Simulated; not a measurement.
## Magnetic state of LaMnO3 from several starts

Aim: find out whether LaMnO3 carries moments, and which collinear order costs least.

Calculated with an electronic-structure code; PBE with U = 4 eV on Mn d; plane-wave spin-polarised DFT, collinear, default PAW files, self-consistent single point.

### Step 1. The structure

The structure is trigonal, space group R-3c (No. 167). The conventional cell has a = 5.501 Å, b = 5.501 Å, c = 13.276 Å, α = 90.00°, β = 90.00°, γ = 120.00°. Nearest to La lie 12 O at 2.44 to 3.06 Å. Nearest to Mn lie 6 O at 1.96 Å. Nearest to O lie 2 Mn at 1.96 Å and 4 La at 2.44 to 3.06 Å. Farther neighbours and most contacts between anions are not listed.

### Step 2. Run 1 (ferro ++)

The first start has every moment pointing the same way.

Input file input.yaml:

```yaml
crystal:
  lattice:
    - [2.7504, 1.5879441804, 4.4253333333]
    - [-2.7504, 1.5879441804, 4.4253333333]
    - [0.0, -3.1758883608, 4.4253333333]
  atoms:
    - { symbol: La, position: [0.75, 0.75, 0.75] }
    - { symbol: La, position: [0.25, 0.25, 0.25] }
    - { symbol: Mn, position: [0.0, 0.0, 0.0], spin: 4.5 }
    - { symbol: Mn, position: [0.5, 0.5, 0.5], spin: 4.5 }
    - { symbol: O, position: [0.8067, 0.6933, 0.25] }
    - { symbol: O, position: [0.25, 0.8067, 0.6933] }
    - { symbol: O, position: [0.6933, 0.25, 0.8067] }
    - { symbol: O, position: [0.1933, 0.3067, 0.75] }
    - { symbol: O, position: [0.75, 0.1933, 0.3067] }
    - { symbol: O, position: [0.3067, 0.75, 0.1933] }
magnetization:
  spin_polarized: true
kpoints:
  mp_grid: { grid: [8, 8, 8] }
hamiltonian:
  xc: pbe
  hubbard: { sites: [{ species: Mn, l: d, u_eff: 4.0 }] }
scf:
  occupations: { method: fermi_dirac, width: 0.05 }
checkpoint:
  write: ground.run
  compress: false
  write_wavefunctions: false
  write_every: 100000
```

Started as:

```
dft run input.yaml --threads 4 --pin off --max-ram 15360MiB --backend cpu --events-out ev --progress --plain --runs-dir out
```

Numbers of over 12 decimals in the logs are rounded to 6 here.

Log:

```text
La: projections on atomic orbitals take those of the free atom [Kr 4d10] 4f0 5s2 5p6 5d1 6s2, of charge +0.00 (hamiltonian.pseudopotentials.projection_atoms); the dataset's partial waves leave at most 1.9e-5 of an orbital's norm unspanned inside its sphere
Mn: projections on atomic orbitals take those of the free atom [Ne] 3s2 3p6 3d5 4s2, of charge +0.00 (hamiltonian.pseudopotentials.projection_atoms); the dataset's partial waves leave at most 9.0e-7 of an orbital's norm unspanned inside its sphere
O: projections on atomic orbitals take those of the free atom [He] 2s2 2p4, of charge +0.00 (hamiltonian.pseudopotentials.projection_atoms); the dataset's partial waves leave at most 1.9e-8 of an orbital's norm unspanned inside its sphere
Engine: dft, aarch64-unknown-linux-gnu
Pseudopotentials: kind: paw
Pseudopotential: La, paw, valence charge 11, recommended cutoff 420 eV (normal), La.paw
Pseudopotential: Mn, paw, valence charge 15, recommended cutoff 420 eV (normal), Mn.paw
Pseudopotential: O, paw, valence charge 6, recommended cutoff 420 eV (normal), O.paw
Functional definition: PBE
  parameter kappa = 0.804
  parameter beta = 0.066725
  exchange = pbe_x(kappa = kappa, mu = beta*pi^2/3)
  correlation = pbe_c(beta = beta)
Crystal: 10 atoms, lattice volume = 115.965 Å³
Basis set: ecut = 420 eV, 2253 PW (Γ)
Bands: 59, of which v1, the nominal top of the filled ones, is band 44 counted from 1 (43 counted from 0)
Symmetry: 12 space group operations
Space group: R-3c (ITA 167), of the structure as read, at distance tolerance 4.9e-5 Å
Magnetic group: BNS 167.103 (UNI 1333), of the structure as read, at distance tolerance 4.9e-5 Å
k-points: 65 of 512
Non-local potential: La, projectors of the file, l = 0: 3, l = 1: 2, l = 2: 2, l = 3: 3
Non-local potential: Mn, projectors of the file, l = 0: 3, l = 1: 2, l = 2: 3, l = 3: 1
Non-local potential: O, projectors of the file, l = 0: 2, l = 1: 2, l = 2: 1
PAW form: soft (Blöchl's): semilocal exchange-correlation on the pseudo side does not see the compensation charge
PAW one-centre angular grid: La, 590 points (default); XC on 64 Gauss nodes
PAW one-centre angular grid: Mn, 590 points (default); XC on 64 Gauss nodes
PAW one-centre angular grid: O, 110 points (default); XC on 64 Gauss nodes
Initial density: superposition of atomic densities (chi_scale 0.1, normalization cell, long waves kept (reshape's long-wave potential 0.00 eV rms))
Starting moments: Σ|m| = 9 μB on 2 of 10 sites
Initial wavefunctions: pseudopotential atomic-orbital guess
Functional: x = pbe(κ = 0.804, μ = 0.219515), c = pbe(β = 0.066725)
SCF iter   1: F=—  HF=-23710.489825 eV  |F-HF|=—  |Δ(HF+E_count)|=         —  Δρ=5.94e-2 (↑5.94e-2 ↓4.05e-2)  dr2=8.30e0  dr2_m=3.20e-1  M=8.000 μB ∫|m|=8.800 μB  β_m=1.00  ethr=3.10e-3  ⟨swp⟩=4.4  Hψ=23939  notcnv=0
preconditioner: auto → Kerker (q_TF=auto, 2.606 Å⁻¹)  [metal: Δε(μ)=0.054 eV  Ē_g=10.673 eV  σ=0.050 eV  W_gap=0.26  n_scr=26 (ndim 8)  ℏωp=28.4 eV  f_vac=0.000  D(μ)=0.74/eV (n_scr^D=0)]
spin=Collinear: Kerker preconditioning applied to the charge; magnetization (m = ρ↑ − ρ↓) channel mixes plain (no charge-response kernel on spin).
SCF iter   2: F=—  HF=-23709.387382 eV  |F-HF|=—  |Δ(HF+E_count)|=    1.10e0  Δρ=2.17e-2 (↑2.17e-2 ↓1.64e-2)  dr2=1.29e0  dr2_m=2.52e-2  M=8.000 μB ∫|m|=8.805 μB  β_m=1.00  ethr=3.10e-3  ⟨swp⟩=3.1  Hψ=15414  notcnv=0  defer=481
SCF iter   3: F=—  HF=-23709.475249 eV  |F-HF|=—  |Δ(HF+E_count)|=   8.79e-2  Δρ=1.12e-2 (↑1.12e-2 ↓1.00e-2)  dr2=4.00e-1  dr2_m=4.83e-3  M=8.000 μB ∫|m|=8.748 μB  β_m=1.00  ethr=1.46e-3  ⟨swp⟩=2.9  Hψ=12908  notcnv=0  defer=506
SCF iter   4: F=—  HF=-23709.629893 eV  |F-HF|=—  |Δ(HF+E_count)|=   1.55e-1  Δρ=3.57e-3 (↑3.57e-3 ↓2.68e-3)  dr2=2.48e-2  dr2_m=1.01e-3  M=8.000 μB ∫|m|=8.717 μB  β_m=0.30  ethr=4.55e-4  ⟨swp⟩=4.1  Hψ=16580  notcnv=0  defer=515
SCF iter   5: F=—  HF=-23709.680224 eV  |F-HF|=—  |Δ(HF+E_count)|=   5.03e-2  Δρ=2.82e-3 (↑2.82e-3 ↓1.63e-3)  dr2=1.18e-2  dr2_m=1.46e-3  M=8.000 μB ∫|m|=8.692 μB  β_m=0.30  ethr=2.82e-5  ⟨swp⟩=2.4  Hψ=11174  notcnv=0  defer=516
SCF iter   6: F=—  HF=-23709.708075 eV  |F-HF|=—  |Δ(HF+E_count)|=   2.79e-2  Δρ=1.31e-3 (↑9.39e-4 ↓1.31e-3)  dr2=7.28e-4  dr2_m=8.86e-4  M=8.000 μB ∫|m|=8.675 μB  β_m=0.30  ethr=1.34e-5  ⟨swp⟩=2.5  Hψ=13613  notcnv=0  defer=516
SCF iter   7: F=—  HF=-23709.722727 eV  |F-HF|=—  |Δ(HF+E_count)|=   1.47e-2  Δρ=1.29e-3 (↑1.29e-3 ↓9.21e-4)  dr2=2.38e-4  dr2_m=1.26e-3  M=8.000 μB ∫|m|=8.657 μB  β_m=0.30  ethr=8.27e-7  ⟨swp⟩=2.3  Hψ=14002  notcnv=0  defer=516
SCF iter   8: F=—  HF=-23709.730094 eV  |F-HF|=—  |Δ(HF+E_count)|=   7.37e-3  Δρ=1.01e-3 (↑9.62e-4 ↓1.01e-3)  dr2=1.95e-5  dr2_m=1.02e-3  M=8.000 μB ∫|m|=8.645 μB  β_m=0.30  ethr=2.70e-7  ⟨swp⟩=2.5  Hψ=13019  notcnv=0  defer=516
SCF iter   9: F=—  HF=-23709.734057 eV  |F-HF|=—  |Δ(HF+E_count)|=   3.96e-3  Δρ=9.01e-4 (↑8.34e-4 ↓9.01e-4)  dr2=1.07e-5  dr2_m=7.97e-4  M=8.000 μB ∫|m|=8.636 μB  β_m=0.30  ethr=2.22e-8  ⟨swp⟩=2.9  Hψ=14477  notcnv=0  defer=516
SCF iter  10: F=—  HF=-23709.736330 eV  |F-HF|=—  |Δ(HF+E_count)|=   2.27e-3  Δρ=8.97e-4 (↑8.97e-4 ↓7.07e-4)  dr2=3.26e-5  dr2_m=6.83e-4  M=8.000 μB ∫|m|=8.627 μB  β_m=0.30  ethr=1.21e-8  ⟨swp⟩=2.8  Hψ=13332  notcnv=0  defer=516
SCF iter  11: F=—  HF=-23709.737640 eV  |F-HF|=—  |Δ(HF+E_count)|=   1.31e-3  Δρ=7.36e-4 (↑7.36e-4 ↓6.39e-4)  dr2=1.04e-5  dr2_m=5.02e-4  M=8.000 μB ∫|m|=8.620 μB  β_m=0.30  ethr=1.21e-8  ⟨swp⟩=2.5  Hψ=13419  notcnv=0  defer=516
SCF iter  12: F=—  HF=-23709.738390 eV  |F-HF|=—  |Δ(HF+E_count)|=   7.50e-4  Δρ=6.38e-4 (↑6.38e-4 ↓5.46e-4)  dr2=1.07e-5  dr2_m=3.72e-4  M=8.000 μB ∫|m|=8.615 μB  β_m=0.30  ethr=1.19e-8  ⟨swp⟩=2.5  Hψ=12376  notcnv=0  defer=516
SCF iter  13: F=—  HF=-23709.738826 eV  |F-HF|=—  |Δ(HF+E_count)|=   4.36e-4  Δρ=5.39e-4 (↑5.39e-4 ↓4.64e-4)  dr2=6.47e-6  dr2_m=2.67e-4  M=8.000 μB ∫|m|=8.611 μB  β_m=0.30  ethr=1.19e-8  ⟨swp⟩=2.5  Hψ=12201  notcnv=0  defer=516
Mixer restart at iter 13: flushing history
spin-set hold released at iteration 13 (site moments contracting): the magnetisation degrees of freedom join the quasi-Newton model from the next iteration; the mixer history was flushed
SCF iter  14: F=—  HF=-23709.739083 eV  |F-HF|=—  |Δ(HF+E_count)|=   2.57e-4  Δρ=4.49e-4 (↑4.49e-4 ↓3.90e-4)  dr2=4.70e-6  dr2_m=1.87e-4  M=8.000 μB ∫|m|=8.607 μB  β_m=0.56  ethr=7.35e-9  ⟨swp⟩=2.5  Hψ=12242  notcnv=0  defer=514
SCF iter  15: F=—  HF=-23709.739458 eV  |F-HF|=—  |Δ(HF+E_count)|=   3.75e-4  Δρ=9.73e-5 (↑9.73e-5 ↓8.92e-5)  dr2=2.51e-7  dr2_m=9.18e-6  M=8.000 μB ∫|m|=8.595 μB  β_m=0.81  ethr=5.34e-9  ⟨swp⟩=3.0  Hψ=14394  notcnv=0  defer=514
SCF iter  16: F=—  HF=-23709.739464 eV  |F-HF|=—  |Δ(HF+E_count)|=   5.90e-6  Δρ=1.91e-5 (↑6.85e-6 ↓1.91e-5)  dr2=3.70e-7  dr2_m=1.19e-7  M=8.000 μB ∫|m|=8.593 μB  β_m=0.91  ethr=2.85e-10  ⟨swp⟩=3.1  Hψ=16331  notcnv=0  defer=514
SCF iter  17: F=—  HF=-23709.739464 eV  |F-HF|=—  |Δ(HF+E_count)|=   1.01e-7  Δρ=1.43e-5 (↑1.43e-5 ↓6.26e-6)  dr2=3.50e-7  dr2_m=1.79e-8  M=8.000 μB ∫|m|=8.593 μB  β_m=0.74  ethr=2.85e-10  ⟨swp⟩=2.0  Hψ=12694  notcnv=0  defer=514
SCF iter  18: F=-23709.739464 eV  HF=-23709.739464 eV  |F-HF|=1.20e-8  |Δ(HF+E_count)|=   7.38e-8  Δρ=2.40e-6 (↑2.40e-6 ↓2.00e-6)  dr2=1.42e-8  dr2_m=3.07e-9  M=8.000 μB ∫|m|=8.593 μB  ethr=1.14e-10  ⟨swp⟩=8.8  Hψ=29911  notcnv=0
SCF 1 converged in 18 iterations: F = -23709.739464 eV  dr2 = 1.42e-8
  greatest PAW one-centre occupation: 1.002 electrons in one spin orbital (limit 2), on the Mn atom at site 3 (counted from 0), in its partial waves of l = 1
SCF converged after 18 iterations
Magnetization: 8.0000 μB (48.0000 up, 40.0000 down)
Absolute magnetization: 8.6249 μB (∫|ρ↑−ρ↓|, with the PAW one-centre terms)
Spin contamination: 0.2236 ħ² per cell (⟨S²⟩ above its minimum at these occupations)
Per-site moments (μB) at R_I (Å): [(0.014393, 1.005883), (0.014393, 1.005883), (3.457545, 0.808628), (3.457545, 0.808628), (-0.014831, 0.808628), (-0.014831, 0.808628), (-0.014831, 0.808628), (-0.014831, 0.808628), (-0.014831, 0.808628), (-0.014831, 0.808628)]
Free energy (F): -23709.739464 eV
Harris-Foulkes:  -23709.739464 eV  (|F-HF|=1.20e-8)
Internal energy: -23709.731766 eV  (E = F + TS)
E sigma→0 (E₀):  -23709.735615 eV
Entropy (-TS):   -0.007698 eV (-0.770 meV/atom)
Fermi energy:    14.348993 eV
--- Per-component energies (eV) ---
  E_band       = -385.644300
  E_kinetic    = 2043.707838
  E_local      = -6815.653921  (includes V_loc(G=0)·N_el)
  E_nonlocal   = 973.805447
  E_hartree    = 2760.990865
  E_xc         = -952.747641
  E_vxc        = -1156.551976  (∫ρ·V_xc dr)
  E_hubbard    = 3.489655  (on-site DFT+U / exact-exchange correction)
  E_vhub       = -13.463045  (the Hubbard potential's part of the band-sum identity)
  E_paw        = -14384.402253  (= ΣΔE_a)
  E_vpaw       = -939.476468  (= ΣTr[D̂ρ^β])
  E_aug_tail   = 0.014471  (compensation charges beyond the density's cutoff)
  E_ewald      = -7338.936227
  E_smearing   = -0.007698  (= −TS)
  E_closure    = -0.000000  (closes the sum)
  Σ components = -23709.739464   (vs F -23709.739464, Δ=0.00e0)
Occupation matrices written to <dir>
```

The job ended after 31 s (4 threads of Arm Neoverse V1, shared host; peak memory 1.2 GiB; 1.9 min of CPU time).

Reading the cycles: dr2 is the Hartree energy of the density residual (eV), the measure of convergence; HF is the Harris–Foulkes estimate of the energy, which meets the free energy F at convergence.

Site moment by atom:

```csv
atom,site moment (μB)
La1,0.01
La2,0.01
Mn3,3.46
Mn4,3.46
O5,-0.01
O6,-0.01
O7,-0.01
O8,-0.01
O9,-0.01
O10,-0.01
```

The run ends ferromagnetic, with moments up to 3.46 μB.

### Step 3. Order 2, typed as antiferro q=(0,0,1/2) +−+−

Wavevectors q are in fractions of the reciprocal vectors of the first cell as typed.

Opposed moments come next; the k mesh has the same density, so that energies compare.

The shells start from the occupation matrices of the lowest run so far, in the hope that the orders share one orbital state.

The cell is doubled to 20 atoms to hold this order.

Input file input.yaml:

```yaml
crystal:
  lattice:
    - [2.7504, 1.5879441804, 4.4253333333]
    - [-2.7504, 1.5879441804, 4.4253333333]
    - [0.0, -6.3517767216, 8.8506666666]
  atoms:
    - { symbol: La, position: [0.75, 0.75, 0.375] }
    - { symbol: La, position: [0.75, 0.75, 0.875] }
    - { symbol: La, position: [0.25, 0.25, 0.125] }
    - { symbol: La, position: [0.25, 0.25, 0.625] }
    - { symbol: Mn, position: [0.0, 0.0, 0.0], spin: 4.5 }
    - { symbol: Mn, position: [0.0, 0.0, 0.5], spin: -4.5 }
    - { symbol: Mn, position: [0.5, 0.5, 0.25], spin: 4.5 }
    - { symbol: Mn, position: [0.5, 0.5, 0.75], spin: -4.5 }
    - { symbol: O, position: [0.8067, 0.6933, 0.125] }
    - { symbol: O, position: [0.8067, 0.6933, 0.625] }
    - { symbol: O, position: [0.25, 0.8067, 0.34665] }
    - { symbol: O, position: [0.25, 0.8067, 0.84665] }
    - { symbol: O, position: [0.6933, 0.25, 0.40335] }
    - { symbol: O, position: [0.6933, 0.25, 0.90335] }
    - { symbol: O, position: [0.1933, 0.3067, 0.375] }
    - { symbol: O, position: [0.1933, 0.3067, 0.875] }
    - { symbol: O, position: [0.75, 0.1933, 0.15335] }
    - { symbol: O, position: [0.75, 0.1933, 0.65335] }
    - { symbol: O, position: [0.3067, 0.75, 0.09665] }
    - { symbol: O, position: [0.3067, 0.75, 0.59665] }
magnetization:
  spin_polarized: true
kpoints:
  mp_grid: { grid: [8, 8, 4] }
hamiltonian:
  xc: pbe
  hubbard:
    occupation_matrices:
      a2_more:
        matrix:
          - [0.9934, 0.0, 0.0, 0.0, 0.0]
          - [0.0, 0.8493, 0.0, 0.0651, -0.0844]
          - [0.0, 0.0, 0.8493, -0.0844, -0.0651]
          - [0.0, 0.0651, -0.0844, 0.9159, 0.0]
          - [0.0, -0.0844, -0.0651, 0.0, 0.9159]
      a2_less:
        matrix:
          - [0.0707, 0.0, 0.0, 0.0, 0.0]
          - [0.0, 0.1471, 0.0, -0.0269, 0.0494]
          - [0.0, 0.0, 0.1471, 0.0494, 0.0269]
          - [0.0, -0.0269, 0.0494, 0.111, 0.0]
          - [0.0, 0.0494, 0.0269, 0.0, 0.111]
      a3_more:
        matrix:
          - [0.9934, 0.0, 0.0, 0.0, 0.0]
          - [0.0, 0.8493, 0.0, -0.0651, -0.0844]
          - [0.0, 0.0, 0.8493, -0.0844, 0.0651]
          - [0.0, -0.0651, -0.0844, 0.9159, 0.0]
          - [0.0, -0.0844, 0.0651, 0.0, 0.9159]
      a3_less:
        matrix:
          - [0.0707, 0.0, 0.0, 0.0, 0.0]
          - [0.0, 0.1471, 0.0, 0.0269, 0.0494]
          - [0.0, 0.0, 0.1471, 0.0494, -0.0269]
          - [0.0, 0.0269, 0.0494, 0.111, 0.0]
          - [0.0, 0.0494, -0.0269, 0.0, 0.111]
    sites:
      - { site: 4, l: d, u_eff: 4.0, starting_ns: [{ spin: up, occupation_matrix: a2_more }, { spin: down, occupation_matrix: a2_less }] }
      - { site: 5, l: d, u_eff: 4.0, starting_ns: [{ spin: up, occupation_matrix: a2_less }, { spin: down, occupation_matrix: a2_more }] }
      - { site: 6, l: d, u_eff: 4.0, starting_ns: [{ spin: up, occupation_matrix: a3_more }, { spin: down, occupation_matrix: a3_less }] }
      - { site: 7, l: d, u_eff: 4.0, starting_ns: [{ spin: up, occupation_matrix: a3_less }, { spin: down, occupation_matrix: a3_more }] }
scf:
  occupations: { method: fermi_dirac, width: 0.05 }
  lower_state_search: "off"
checkpoint:
  write: ground.run
  compress: false
  write_wavefunctions: false
  write_every: 100000
```

Log:

```text
[...]
Crystal: 20 atoms, lattice volume = 231.931 Å³
Basis set: ecut = 420 eV, 4529 PW (Γ)
Bands: 117, of which v1, the nominal top of the filled ones, is band 88 counted from 1 (87 counted from 0)
Symmetry: 2 space group operations
[...]
k-points: 78 of 256 (time reversal used)
[...]
Starting moments: Σ|m| = 18 μB on 4 of 20 sites
Starting magnetic order: antiferromagnet; a translation exchanges its spin sublattices: spin-degenerate at every k-point
[...]
the translation (0, 0, 0.5) carries every atom to within crystal.symmetry.tolerance of an atom of its element with the starting moment reversed, but both spin channels are solved: the dense FFT box has an odd point count along it
SCF iter   1: F=—  HF=-47419.596572 eV  |F-HF|=—  |Δ(HF+E_count)|=         —  Δρ=5.33e-2 (↑5.33e-2 ↓5.33e-2)  dr2=1.86e1  dr2_m=7.02e-1  M=-0.000 μB ∫|m|=16.516 μB  β_m=0.30  ethr=3.10e-3  ⟨swp⟩=4.0  Hψ=58115  notcnv=0
[...]
spin=Collinear: Resta preconditioning applied to the charge; magnetization (m = ρ↑ − ρ↓) channel mixes plain (no charge-response kernel on spin).
SCF iter   2: F=—  HF=-47417.532133 eV  |F-HF|=—  |Δ(HF+E_count)|=    2.06e0  Δρ=2.21e-2 (↑2.21e-2 ↓2.21e-2)  dr2=1.72e0  dr2_m=5.20e-1  M=0.000 μB ∫|m|=16.602 μB  β_m=0.30  ethr=3.10e-3  ⟨swp⟩=3.2  Hψ=40374  notcnv=0  defer=2108
[...]
SCF iter  14: F=-47418.905203 eV  HF=-47418.905203 eV  |F-HF|=1.12e-8  |Δ(HF+E_count)|=   4.55e-9  Δρ=2.61e-6 (↑2.61e-6 ↓2.46e-6)  dr2=2.28e-8  dr2_m=5.26e-9  M=-0.000 μB ∫|m|=16.604 μB  ethr=5.68e-11  ⟨swp⟩=3.0  Hψ=45810  notcnv=0
SCF 1 converged in 14 iterations: F = -47418.905203 eV  dr2 = 2.28e-8
[...]
SCF converged after 14 iterations
Magnetization: -0.0000 μB (88.0000 up, 88.0000 down)
Absolute magnetization: 16.6514 μB (∫|ρ↑−ρ↓|, with the PAW one-centre terms)
[...]
Per-site moments (μB) at R_I (Å): [(1.0690511461494363e-8, 1.005883164), (1.0690512062029162e-8, 1.005883164), (0.00592432, 1.005883164), (-0.00592429, 1.005883164), (3.402535, 0.808628), (-3.402536, 0.808628), (3.402535, 0.808628252075), (-3.402536, 0.808628), (-0.047915, 0.808628), (0.047915, 0.808628), (0.00727303, 0.808628252075), (-0.00727245, 0.808628), (-0.00727245, 0.808628), (0.00727303, 0.808628), (1.1020756884491245e-7, 0.808628), (1.1020756911081478e-7, 0.808628), (-0.048796, 0.808628), (0.048796, 0.808628), (-0.048796, 0.808628), (0.048796, 0.808628)]
Free energy (F): -47418.905203 eV
[...]
Internal energy: -47418.898860 eV  (E = F + TS)
E sigma→0 (E₀):  -47418.902031 eV
Entropy (-TS):   -0.006344 eV (-0.317 meV/atom)
Fermi energy:    14.150487 eV
[...]
--- Specified on-site occupations, and those of the state reported ---
  electrons in the specified blocks: 20.4428 specified, 20.4735 found
  site 7 (l=d) ↓: largest change of an orbital's occupation 0.0163; electrons 4.5238 specified, 4.4958 found; spectral distance 0.0186
[...]
site 6 (l=d) ↑: largest change of an orbital's occupation 0.0163; electrons 4.5238 specified, 4.4958 found; spectral distance 0.0186
[...]
Occupation matrices written to <dir>
```

Wall time 3.9 min (4 threads); peak memory 3.8 GiB; 16 min of CPU time.

Site moment by atom:

```csv
atom,site moment (μB)
La1,0.00
La2,0.00
La3,0.01
La4,-0.01
Mn5,3.40
Mn6,-3.40
Mn7,3.40
Mn8,-3.40
O9,-0.05
O10,0.05
O11,0.01
O12,-0.01
O13,-0.01
O14,0.01
O15,0.00
O16,0.00
O17,-0.05
O18,0.05
O19,-0.05
O20,0.05
```

The run ends antiferromagnetic, with moments up to 3.40 μB, 28.7 meV an atom above the first run in free energy.

[end of part 1 of 2]

[Logs and program files are shortened in this print: banners, set-up blocks, solver, clock and traceback lines can be left out without a mark of their own.]

[Logs are printed without paths, hosts, clocks, repeated set-up lines and the standing remarks that a program may print on its own settings, such as how far it seeks lower states.]

[Hosts, paths, dates, database ids (printed as entryN), source tags and the programs' standing remarks are cut or masked in the printed files.]

[Where a cell is said to come from a database of computed structures, the database is the Materials Project.]
